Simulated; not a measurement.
**PtS2: what the settings do to the optical spectrum**

Settings are changed, step by step, from a base run on PtS2.

Main program and level: unnamed code; DFT, LDA, plane-wave PAW, default files, scalar-relativistic, independent-particle optical response without local fields.

## 1. The starting structure

Symmetry: P-3m1, No. 164, trigonal system. Conventional cell: a = 3.543 Å, b = 3.543 Å, c = 5.039 Å, α = 90.00°, β = 90.00°, γ = 120.00°. Nearest to Pt lie 6 S at 2.34 Å. Nearest to S lie 3 Pt at 2.34 Å. Farther neighbours and most contacts between anions are not listed.

## 2. Spectrum

The spectrum is a sum over vertical transitions between filled and empty bands at the fixed density, so many empty bands are needed.

Contents of input.yaml:

```yaml
crystal:
  lattice:
    - [3.5432, 0.0, 0.0]
    - [-1.7716, 3.0685012107, 0.0]
    - [0.0, 0.0, 5.0388]
  atoms:
    - { symbol: Pt, position: [0.0, 0.0, 0.0] }
    - { symbol: S, position: [0.6666666667, 0.3333333333, 0.773] }
    - { symbol: S, position: [0.3333333333, 0.6666666667, 0.227] }
kpoints:
  mp_grid: { grid: [8, 8, 5] }
scf:
  occupations: { method: fixed }
hamiltonian:
  xc: lda
  pseudopotentials: { kind: paw }
output:
  optics:
    e_range: [0, 14]
    de: 0.05
    sigma: 0.1
    nscf_kmesh: { grid: [12, 12, 6] }
    bands: { spectra_wanted_up_to: 14 }
```

On the command line:

```console
> dft run input.yaml --threads 4 --pin off --max-ram 8192MiB --backend cpu --events-out ev --progress --plain --runs-dir out
```

Numbers of over 12 decimals in the logs are rounded to 6 here.

Output:

```text
[...]
Crystal: 3 atoms, lattice volume = 54.783 Å³
Basis set: ecut = 420 eV, 1043 PW (Γ)
Bands: 19, of which v1, the nominal top of the filled ones, is band 15 counted from 1 (14 counted from 0)
[...]
Space group: P-3m1 (ITA 164), of the structure as read, at distance tolerance 3.8e-5 Å
k-points: 40 of 320
[...]
preconditioner: auto → Resta (q_TF=auto, 2.468 Å⁻¹)  ε∞=6.7  [insulator: Δε(μ)=0.823 eV  Ē_g=9.876 eV  n_scr=20 (ndim 8)  ℏωp=23.5 eV  f_vac=0.021  ε∞_Penn≈6.7]
[...]
SCF 1 converged in 10 iterations: F = -13985.302559 eV  dr2 = 3.03e-13
[...]
SCF converged after 10 iterations
Free energy (F): -13985.302559 eV
[...]
Fermi energy:    10.688737 eV
[...]
(head of the table of spectra)
# eps_inf(xx yy zz) = 21.213932 21.213932 13.579664
# eps_inf_bands = all
# eps_inf_summed_bands(xx yy zz) = 21.097823 21.097823 13.457503
# eps_inf_completed(xx yy zz) = 21.213932 21.213932 13.579664
# k_sum = mesh_cells
# eps2_relative_error = 0.0028
# eps_inf_relative_error = 0.0038
# f_sum_n_eff(xx yy zz) = 20.143386 20.143386 19.788857 of n_electrons = 30.000000
# f_sum_n_eff_momentum_only(xx yy zz) = 20.265741 20.265741 20.017369
# n_bands = 36
# n_bands_set_by = photon_energy
# valid_up_to_ev = 21.930944
# evaluated_top_ev = 125.550000
# all_electron_strengths = true
# band_completion = completed
# lanczos_steps = 7
# wanted_up_to_ev = 14.000000
# change_inside_cells = 0.0002 (estimated)
```

Run time: 56 s. Hardware: 4 threads of AMD EPYC (Zen 3), shared host; peak memory 1 GiB.

Read-outs, printed or worked out from the files:

- electronic dielectric constant ε∞, mean over x, y and z (by symmetry where fewer were run): 18.67
- absorption onset, first axis (α over 10⁴ cm⁻¹, or the direct gap if that lies higher): 1.021 eV
- main peak of Im epsilon, first axis: 1.674 eV
- photocurrent from vertical transitions in a film 500 nm thick on a perfect mirror (two passes), AM1.5G, no front reflection, all carriers collected: 46.69 mA/cm²
- least direct gap on the mesh: 1.021 eV
- bands summed: 36
- spectra valid up to: 21.93 eV
- program's estimate of the k-sum error in Im epsilon: 0.28 %
- electrons in the f-sum: 20.14

The Im ε has structure finer than the step of the table below, so its rows give means over 0.5 eV, whole bins alone (the curve runs from 0 to 14 eV). Peaks (eV: height): E ∥ x or y 1.65: 28.1, 2.20: 27.7, 7.75: 8.59; E ∥ z 1.55: 14.7, 3.35: 11.4, 6.10: 10.4, 8.45: 6.53, 11.60: 6.61.

Im ε against photon energy; means over each step:

```
photon energy (eV)  E ∥ x or y   E ∥ z
               0.5      0.0111  0.0437
               1.0        2.14    5.33
               1.5        18.5    11.8
               2.0        23.7    7.33
               2.5        24.3    5.75
               3.0        19.5    8.75
               3.5        16.7    9.83
               4.0        10.9    6.29
               4.5        6.86    2.61
               5.0        4.66    1.61
               5.5        4.78    3.38
               6.0        5.30    9.72
               6.5        6.44    9.42
               7.0        7.94    5.74
               7.5        7.62    5.26
               8.0        7.82    4.20
               8.5        6.78    5.96
               9.0        3.75    3.69
               9.5        2.55    2.78
              10.0        2.61    4.30
              10.5        3.22    4.99
              11.0        3.35    4.70
              11.5        3.89    6.16
              12.0        4.27    4.82
              12.5        4.44    3.87
              13.0        3.42    3.76
              13.5        3.04    3.32
```

## 3. Scissors of 0.4 eV

The gap is opened by hand; the transitions move up and the static response falls.

input.yaml: that of step 2 with these lines changed.

```diff
@@ -21,2 +21,3 @@
     sigma: 0.1
+    scissors: 0.4
     nscf_kmesh: { grid: [12, 12, 6] }
```

Output:

```text
[...]
Crystal: 3 atoms, lattice volume = 54.783 Å³
Basis set: ecut = 420 eV, 1043 PW (Γ)
Bands: 19, of which v1, the nominal top of the filled ones, is band 15 counted from 1 (14 counted from 0)
[...]
k-points: 40 of 320
[...]
SCF 1 converged in 10 iterations: F = -13985.302559 eV  dr2 = 3.03e-13
[...]
SCF converged after 10 iterations
Free energy (F): -13985.302559 eV
[...]
Fermi energy:    10.688737 eV
[...]
(head of the table of spectra)
# eps_inf(xx yy zz) = 18.483787 18.483787 11.844072
# eps_inf_bands = all
# eps_inf_summed_bands(xx yy zz) = 18.362671 18.362671 11.715130
# eps_inf_completed(xx yy zz) = 18.483787 18.483787 11.844072
# k_sum = mesh_cells
# eps2_relative_error = 0.0028
# eps_inf_relative_error = 0.0038
# f_sum_n_eff(xx yy zz) = 19.938541 19.938541 19.525500 of n_electrons = 30.000000
# f_sum_n_eff_momentum_only(xx yy zz) = 20.111233 20.111233 19.815201
# n_bands = 35
# n_bands_set_by = photon_energy
# valid_up_to_ev = 21.749840
# evaluated_top_ev = 124.500000
# all_electron_strengths = true
# band_completion = completed
# lanczos_steps = 7
# wanted_up_to_ev = 14.000000
# change_inside_cells = 0.0002 (estimated)
```

Run time: 51 s. Hardware: 4 threads; peak memory 1 GiB; 3.3 min of CPU time.

Read-outs, printed or worked out from the files:

* electronic dielectric constant ε∞, mean over x, y and z (by symmetry where fewer were run): 16.27
* absorption onset, first axis (α over 10⁴ cm⁻¹, or the direct gap if that lies higher): 1.421 eV
* main peak of Im epsilon, first axis: 2.074 eV
* photocurrent from vertical transitions in a film 500 nm thick on a perfect mirror (two passes), AM1.5G, no front reflection, all carriers collected: 31.90 mA/cm²
* least direct gap on the mesh: 1.421 eV
* bands summed: 35
* spectra valid up to: 21.75 eV
* electrons in the f-sum: 19.94

The Im ε, E ∥ x or y has structure finer than the step of the table below, so its rows give means over 0.5 eV, whole bins alone (the curve runs from 0 to 14 eV). Peaks (eV: height): base run 1.65: 28.1, 2.20: 27.7, 7.75: 8.59; scissors of 0.4 eV 2.05: 28.1, 2.60: 27.7, 8.15: 8.59.

The runs together, line E ∥ x or y. Table of Im ε, E ∥ x or y by photon energy; means over each step:

```
photon energy (eV)  base run  scissors of 0.4 eV
               0.5    0.0111                   0
               1.0      2.14              0.0986
               1.5      18.5                3.37
               2.0      23.7                21.8
               2.5      24.3                24.5
               3.0      19.5                23.1
               3.5      16.7                19.2
               4.0      10.9                15.4
               4.5      6.86                10.0
               5.0      4.66                6.29
               5.5      4.78                4.42
               6.0      5.30                5.06
               6.5      6.44                5.26
               7.0      7.94                6.95
               7.5      7.62                7.75
               8.0      7.82                7.90
               8.5      6.78                7.63
               9.0      3.75                6.27
               9.5      2.55                3.31
              10.0      2.61                2.46
              10.5      3.22                2.78
              11.0      3.35                3.22
              11.5      3.89                3.38
              12.0      4.27                4.08
              12.5      4.44                4.34
              13.0      3.42                4.26
              13.5      3.04                3.29
```

ε∞ goes from 18.7 to 16.3, the least direct gap goes from 1.02 to 1.42 eV, the onset goes from 1.02 to 1.42 eV and the main peak goes from 1.67 to 2.07 eV, at about the same cost.

## 4. Scissors of 0.8 eV

input.yaml: that of step 3 with these lines changed.

```diff
@@ -21,3 +21,3 @@
     sigma: 0.1
-    scissors: 0.4
+    scissors: 0.8
     nscf_kmesh: { grid: [12, 12, 6] }
```

Output:

```text
[...]
Crystal: 3 atoms, lattice volume = 54.783 Å³
Basis set: ecut = 420 eV, 1043 PW (Γ)
Bands: 19, of which v1, the nominal top of the filled ones, is band 15 counted from 1 (14 counted from 0)
[...]
k-points: 40 of 320
[...]
SCF 1 converged in 10 iterations: F = -13985.302559 eV  dr2 = 3.03e-13
[...]
SCF converged after 10 iterations
Free energy (F): -13985.302559 eV
[...]
Fermi energy:    10.688737 eV
[...]
(head of the table of spectra)
# eps_inf(xx yy zz) = 16.504469 16.504469 10.648256
# eps_inf_bands = all
# eps_inf_summed_bands(xx yy zz) = 16.379084 16.379084 10.513962
# eps_inf_completed(xx yy zz) = 16.504469 16.504469 10.648256
# k_sum = mesh_cells
# eps2_relative_error = 0.0028
# eps_inf_relative_error = 0.0038
# f_sum_n_eff(xx yy zz) = 19.767289 19.767289 19.310560 of n_electrons = 30.000000
# f_sum_n_eff_momentum_only(xx yy zz) = 19.977449 19.977449 19.633784
# n_bands = 34
# n_bands_set_by = photon_energy
# valid_up_to_ev = 21.400349
# evaluated_top_ev = 124.100000
# all_electron_strengths = true
# band_completion = completed
# lanczos_steps = 7
# wanted_up_to_ev = 14.000000
# change_inside_cells = 0.0002 (estimated)
```

Run time: 52 s. Hardware: 4 threads; peak memory 1 GiB; 3.3 min of CPU time.

Numbers from this step:

| Item | Value |
| --- | --- |
| electronic dielectric constant ε∞, mean over x, y and z (by symmetry where fewer were run) | 14.55 |
| absorption onset, first axis (α over 10⁴ cm⁻¹, or the direct gap if that lies higher) | 1.821 eV |
| main peak of Im epsilon, first axis | 2.474 eV |
| photocurrent from vertical transitions in a film 500 nm thick on a perfect mirror (two passes), AM1.5G, no front reflection, all carriers collected | 19.06 mA/cm² |
| least direct gap on the mesh | 1.821 eV |
| bands summed | 34 |
| spectra valid up to | 21.40 eV |
| electrons in the f-sum | 19.77 |

The Im ε, E ∥ x or y has structure finer than the step of the table below, so its rows give means over 0.5 eV, whole bins alone (the curve runs from 0 to 14 eV). Peaks (eV: height): base run 1.65: 28.1, 2.20: 27.7, 7.75: 8.59; scissors of 0.8 eV 2.45: 28.1, 3.00: 27.7, 8.55: 8.59.

The runs together, line E ∥ x or y. Im ε, E ∥ x or y against photon energy; means over each step:

```
photon energy (eV)  base run  scissors of 0.8 eV
               0.5    0.0111                   0
               1.0      2.14                   0
               1.5      18.5               0.352
               2.0      23.7                5.58
               2.5      24.3                23.6
               3.0      19.5                25.4
               3.5      16.7                21.9
               4.0      10.9                19.1
               4.5      6.86                14.0
               5.0      4.66                9.16
               5.5      4.78                5.79
               6.0      5.30                4.31
               6.5      6.44                5.27
               7.0      7.94                5.35
               7.5      7.62                7.38
               8.0      7.82                7.60
               8.5      6.78                8.07
               9.0      3.75                7.51
               9.5      2.55                5.60
              10.0      2.61                3.01
              10.5      3.22                2.43
              11.0      3.35                2.97
              11.5      3.89                3.22
              12.0      4.27                3.43
              12.5      4.44                4.19
              13.0      3.42                4.43
              13.5      3.04                4.04
```

ε∞ goes from 18.7 to 14.6, the least direct gap goes from 1.02 to 1.82 eV, the onset goes from 1.02 to 1.82 eV and the main peak goes from 1.67 to 2.47 eV, at about the same cost.

## 5. Scissors of 1.2 eV

input.yaml: that of step 4 with these lines changed.

```diff
@@ -21,3 +21,3 @@
     sigma: 0.1
-    scissors: 0.8
+    scissors: 1.2
     nscf_kmesh: { grid: [12, 12, 6] }
```

Output:

```text
[...]
Crystal: 3 atoms, lattice volume = 54.783 Å³
Basis set: ecut = 420 eV, 1043 PW (Γ)
Bands: 19, of which v1, the nominal top of the filled ones, is band 15 counted from 1 (14 counted from 0)
[...]
k-points: 40 of 320
[...]
SCF 1 converged in 10 iterations: F = -13985.302559 eV  dr2 = 3.03e-13
[...]
SCF converged after 10 iterations
Free energy (F): -13985.302559 eV
[...]
Fermi energy:    10.688737 eV
[...]
(head of the table of spectra)
# eps_inf(xx yy zz) = 14.984380 14.984380 9.752251
# eps_inf_bands = all
# eps_inf_summed_bands(xx yy zz) = 14.860329 14.860329 9.619395
# eps_inf_completed(xx yy zz) = 14.984380 14.984380 9.752251
# k_sum = mesh_cells
# eps2_relative_error = 0.0029
# eps_inf_relative_error = 0.0039
# f_sum_n_eff(xx yy zz) = 19.767289 19.767289 19.310560 of n_electrons = 30.000000
# f_sum_n_eff_momentum_only(xx yy zz) = 19.977449 19.977449 19.633784
# n_bands = 34
# n_bands_set_by = photon_energy
# valid_up_to_ev = 21.800349
# evaluated_top_ev = 124.500000
# all_electron_strengths = true
# band_completion = completed
# lanczos_steps = 7
# wanted_up_to_ev = 14.000000
# change_inside_cells = 0.0002 (estimated)
```

Elapsed: 50 s, on 4 threads; peak memory 1 GiB; 3.2 min of CPU time.

Read-outs, printed or worked out from the files:

| Property | Result |
| --- | --- |
| electronic dielectric constant ε∞, mean over x, y and z (by symmetry where fewer were run) | 13.24 |
| absorption onset, first axis (α over 10⁴ cm⁻¹, or the direct gap if that lies higher) | 2.221 eV |
| main peak of Im epsilon, first axis | 2.874 eV |
| photocurrent from vertical transitions in a film 500 nm thick on a perfect mirror (two passes), AM1.5G, no front reflection, all carriers collected | 10.25 mA/cm² |
| least direct gap on the mesh | 2.221 eV |
| spectra valid up to | 21.80 eV |
| program's estimate of the k-sum error in Im epsilon | 0.29 % |

The Im ε, E ∥ x or y has structure finer than the step of the table below, so its rows give means over 0.5 eV, whole bins alone (the curve runs from 0 to 14 eV). Peaks (eV: height): base run 1.65: 28.1, 2.20: 27.7, 7.75: 8.59; scissors of 1.2 eV 2.85: 28.1, 3.40: 27.7, 8.95: 8.59.

The runs together, line E ∥ x or y. Im ε, E ∥ x or y against photon energy; means over each step:

```
photon energy (eV)  base run  scissors of 1.2 eV
               0.5    0.0111                   0
               1.0      2.14                   0
               1.5      18.5                   0
               2.0      23.7               0.767
               2.5      24.3                9.18
               3.0      19.5                23.9
               3.5      16.7                25.9
               4.0      10.9                20.9
               4.5      6.86                18.7
               5.0      4.66                12.7
               5.5      4.78                8.33
               6.0      5.30                5.33
               6.5      6.44                4.36
               7.0      7.94                5.37
               7.5      7.62                5.56
               8.0      7.82                7.76
               8.5      6.78                7.45
               9.0      3.75                8.12
               9.5      2.55                7.34
              10.0      2.61                4.91
              10.5      3.22                2.81
              11.0      3.35                2.43
              11.5      3.89                3.14
              12.0      4.27                3.24
              12.5      4.44                3.53
              13.0      3.42                4.23
              13.5      3.04                4.50
```

ε∞ goes from 18.7 to 13.2, the least direct gap goes from 1.02 to 2.22 eV, the onset goes from 1.02 to 2.22 eV and the main peak goes from 1.67 to 2.87 eV, at about the same cost.

(Continued in part 2 of 2.)

[Logs are printed without paths, hosts, clocks, repeated set-up lines and the standing remarks that a program may print on its own settings, such as how far it seeks lower states.]

[Hosts, paths, dates, database ids (printed as entryN), source tags and the programs' standing remarks are cut or masked in the printed files.]
